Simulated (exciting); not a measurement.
## Ca L₂,₃-edge absorption of CaF2 (Fluorite), all-electron BSE

How far do the exchange and direct terms reshape the Ca L₂,₃ edge of CaF2 (Fluorite)?

Main program and level: exciting sodium; X-ray absorption, core-level Bethe-Salpeter equation, exchange and statically screened direct term, Tamm-Dancoff, all-electron LAPW+lo LDA, spinor conduction states.

### Step 1. The starting structure

The structure is cubic, space group Fm-3m (No. 225). Conventional cell: a = 5.462 Å, b = 5.462 Å, c = 5.462 Å, α = 90.00°, β = 90.00°, γ = 90.00°. Ca has 8 F at 2.37 Å nearest. F has 4 Ca at 2.37 Å nearest. Farther neighbours and most contacts between anions are not listed.

Coordinates:

```cif
data_structure
_symmetry_space_group_name_H-M 'P 1'
_symmetry_Int_Tables_number 1
_cell_length_a 3.8622
_cell_length_b 3.8622
_cell_length_c 3.8622
_cell_angle_alpha 60.000
_cell_angle_beta 60.000
_cell_angle_gamma 60.000
_cell_volume 40.74
loop_
_atom_site_label
_atom_site_type_symbol
_atom_site_fract_x
_atom_site_fract_y
_atom_site_fract_z
_atom_site_occupancy
Ca1 Ca 0.00000 0.00000 0.00000 1
F2 F 0.75000 0.75000 0.75000 1
F3 F 0.25000 0.25000 0.25000 1
```

Differences between curves are given as r.m.s. difference over r.m.s. height.

### Step 2. The self-consistent potential

The species files are the program's own, with muffin-tin radii set in the input.

Contents of input.xml:

```
<input>
  <title>CaF2</title>
  <structure speciespath="." autormt="false" epslat="1.0e-5">
    <crystal>
      <basevect>0.0000000000 5.1608420454 5.1608420454</basevect>
      <basevect>5.1608420454 0.0000000000 5.1608420454</basevect>
      <basevect>5.1608420454 5.1608420454 0.0000000000</basevect>
    </crystal>
    <species speciesfile="Ca.xml" rmt="2.464">
      <atom coord="0.0000000000 0.0000000000 0.0000000000"/>
    </species>
    <species speciesfile="F.xml" rmt="1.871">
      <atom coord="0.7500000000 0.7500000000 0.7500000000"/>
      <atom coord="0.2500000000 0.2500000000 0.2500000000"/>
    </species>
  </structure>
  <groundstate do="fromscratch" xctype="LDA_PW" ngridk="4 4 4" rgkmax="7" gmaxvr="14" nempty="8" swidth="0.001" maxscl="100" epsengy="1e-5">
    <spin spinorb="true"/>
  </groundstate>
</input>
```

On the command line:

```console
> OMP_NUM_THREADS=1 mpirun -n 8 exciting
```

What it wrote:

```text
EXCITING SODIUM started
********************************************************************************
* Ground-state run starting from atomic densities                              *
********************************************************************************
+ Starting initialization                                                      +
 Lattice vectors (cartesian) :
      0.0000000000      5.1608420454      5.1608420454
      5.1608420454      0.0000000000      5.1608420454
      5.1608420454      5.1608420454      0.0000000000
 Reciprocal lattice vectors (cartesian) :
     -0.6087364476      0.6087364476      0.6087364476
      0.6087364476     -0.6087364476      0.6087364476
      0.6087364476      0.6087364476     -0.6087364476
 Unit cell volume                           :     274.9107337371
 Brillouin zone volume                      :       0.9022936648
 Species :    1 (Ca)
     parameters loaded from                 :    Ca.xml
     name                                   :    calcium
     nuclear charge                         :     -20.00000000
     electronic charge                      :      20.00000000
     atomic mass                            :   73057.72470000
     muffin-tin radius                      :       2.46400000
     # of radial points in muffin-tin       :     350
     atomic positions (lattice) :
       1 :   0.00000000  0.00000000  0.00000000
 Species :    2 (F)
     parameters loaded from                 :    F.xml
     name                                   :    fluorine
     nuclear charge                         :      -9.00000000
     electronic charge                      :       9.00000000
     atomic mass                            :   34631.97043000
     muffin-tin radius                      :       1.87100000
     # of radial points in muffin-tin       :     250
     atomic positions (lattice) :
       1 :   0.75000000  0.75000000  0.75000000
       2 :   0.25000000  0.25000000  0.25000000
 Total number of atoms per unit cell        :       3
 Spin treatment                             :    spin-polarised
 Spin-orbit coupling is included
 Global magnetic field (cartesian) :        0.00000000   0.00000000   0.00000000
 non-collinear magnetisation
 Number of Bravais lattice symmetries       :      48
 Number of crystal symmetries               :      48
 k-point grid                               :       4    4    4
 Total number of k-points                   :       8
 k-point set is reduced with crystal symmetries
 R^MT_min * |G+k|_max (rgkmax)              :       7.00000000
 Species with R^MT_min                      :       2 (F)
 Maximum |G+k| for APW functions            :       3.74131480
 Maximum |G| for potential and density      :      14.00000000
 G-vector grid sizes                        :      36    36    36
 Total number of G-vectors                  :   12675
 Maximum angular momentum used for
     APW functions                          :       8
     computing H and O matrix elements      :       8
     potential and density                  :       8
     inner part of muffin-tin               :       2
 Total nuclear charge                       :     -38.00000000
 Total electronic charge                    :      38.00000000
 Total core charge                          :      14.00000000
 Total valence charge                       :      24.00000000
 Number of empty states                     :       8
 Total number of valence states             :      42
 Maximum Hamiltonian size                   :     277
 Maximum number of plane-waves              :     259
 Total number of local-orbitals             :      18
 Exchange-correlation type                  :       3
     Perdew-Wang, Phys. Rev. B 45, 13244 (1992)
 Smearing scheme                            :    Gaussian
 Smearing width                             :       0.00100000
 Using multisecant Broyden potential mixing
+ Ending initialization                                                        +
********************************************************************************
* Groundstate module started                                                   *
********************************************************************************
 Output level for this task is set to normal
+ Self-consistent loop started                                                 +
 Density and potential initialised from atomic data
+ SCF iteration number :    1                                                  +
 Total energy                               :      -881.90169696
 _______________________________________________________________
 Fermi energy                               :        -0.11818644
 Kinetic energy                             :       880.42167856
 Coulomb energy                             :     -1707.64743608
 Exchange energy                            :       -51.74432962
 Correlation energy                         :        -2.93160982
 No external B-field energy in total energy
 DOS at Fermi energy (states/Ha/cell)       :         0.00000000
 Electron charges :
     core                                   :        14.00000000
     core leakage                           :         0.00000001
     valence                                :        24.00000000
     interstitial                           :         1.79271494
     charge in muffin-tin spheres :
                  atom     1    Ca          :        18.14965747
                  atom     2     F          :         9.02881380
                  atom     3     F          :         9.02881380
     total charge in muffin-tins            :        36.20728506
     total charge                           :        38.00000000
 Moments :
     interstitial                 :    -0.00000000    -0.00000000    -0.00000000
     moment in muffin-tin spheres :
         atom     1    Ca         :     0.00000000     0.00000000     0.00000000
         atom     2     F         :    -0.00000000     0.00000000     0.00000000
         atom     3     F         :    -0.00000000     0.00000000     0.00000000
     total moment in muffin-tins  :    -0.00000000     0.00000000     0.00000000
     total moment                 :    -0.00000000     0.00000000     0.00000000
 Estimated fundamental gap                  :         0.32365519
        valence-band maximum at    7      0.5000  0.5000  0.0000
     conduction-band minimum at    1      0.0000  0.0000  0.0000
[... further iterations ...]
| Convergence targets achieved. Performing final SCF iteration                 +
 Total energy                               :      -877.76997816
 _______________________________________________________________
 Fermi energy                               :        -0.02665162
 Kinetic energy                             :       881.81706478
 Coulomb energy                             :     -1705.30802149
 Exchange energy                            :       -51.36243735
 Correlation energy                         :        -2.91658410
 No external B-field energy in total energy
 DOS at Fermi energy (states/Ha/cell)       :         0.00000000
 Electron charges :
     core                                   :        14.00000000
     core leakage                           :         0.00000001
     valence                                :        24.00000000
     interstitial                           :         2.08469090
     charge in muffin-tin spheres :
                  atom     1    Ca          :        18.27128905
                  atom     2     F          :         8.82201002
                  atom     3     F          :         8.82201002
     total charge in muffin-tins            :        35.91530910
     total charge                           :        38.00000000
 Moments :
     interstitial                 :     0.00000000    -0.00000000     0.00000000
     moment in muffin-tin spheres :
         atom     1    Ca         :     0.00000000    -0.00000000     0.00000000
         atom     2     F         :     0.00000000    -0.00000000     0.00000000
         atom     3     F         :     0.00000000    -0.00000000     0.00000000
     total moment in muffin-tins  :     0.00000000    -0.00000000     0.00000000
     total moment                 :     0.00000000    -0.00000000     0.00000000
 Estimated fundamental gap                  :         0.25459071
        valence-band maximum at    7      0.5000  0.5000  0.0000
     conduction-band minimum at    1      0.0000  0.0000  0.0000
+ Self-consistent loop stopped                                                 +
 STATE.OUT is written
********************************************************************************
* Groundstate module stopped                                                   *
********************************************************************************
 Total time spent (seconds)                 :        30.09
- CAUTION! Warnings have been written in file WARNING.OUT !                    -
| EXCITING SODIUM stopped                                                      =
```

Run time: 32 s. Hardware: 8 MPI ranks of Arm Neoverse V1, shared host.

The warnings file holds hints only, no warning.

The mesh shows a gap of 6.93 eV. Core levels (Dirac, from the valence top):

```csv
atom,level,energy (eV)
Ca,1s1/2,-3926.1
Ca,2s1/2,-401.5
Ca,2p1/2,-325.5
Ca,2p3/2,-321.8
F,1s1/2,-646.6
```

### Step 3. A richer basis for the empty states

Each species file gets more local orbitals, built from u and its energy derivative at 0.15 Ha and u at 0.9 Ha.

input.xml is that of step 2.

Contents of SPECIES.xml, added lines:

```
<lo l="L">  <!-- L = 0, 1, 2 -->
  <wf matchingOrder="0" trialEnergy="0.1500" searchE="false"/>
  <wf matchingOrder="1" trialEnergy="0.1500" searchE="false"/>
  <wf matchingOrder="0" trialEnergy="0.9000" searchE="false"/>
</lo>
```

On the command line:

```console
> OMP_NUM_THREADS=1 mpirun -n 8 exciting
```

What it wrote:

```text
EXCITING SODIUM started
********************************************************************************
* Ground-state run starting from atomic densities                              *
********************************************************************************
+ Starting initialization                                                      +
[... lattice and species ...]
 Spin treatment                             :    spin-polarised
 Spin-orbit coupling is included
[...]
+ Self-consistent loop stopped                                                 +
 STATE.OUT is written
********************************************************************************
* Groundstate module stopped                                                   *
********************************************************************************
 Total time spent (seconds)                 :        34.28
- CAUTION! Warnings have been written in file WARNING.OUT !                    -
| EXCITING SODIUM stopped                                                      =
[key lines of the parts left out:]
Total energy                               :      -877.77148839
Fermi energy                               :        -0.02612283
```

Run time: 36 s. Hardware: 8 MPI ranks.

Against the first ground state the total energy moves by -14 meV an atom and the gap by -0.02 eV.

(Continued in part 2 of 3.)

[Banner, clock and machine lines of the logs are left out without a mark of their own.]

[Logs are printed without paths, hosts, clocks, repeated set-up lines and the standing remarks that a program may print on its own settings, such as how far it seeks lower states.]

[Hosts, paths, dates, database ids (printed as entryN), source tags and the programs' standing remarks are cut or masked in the printed files.]
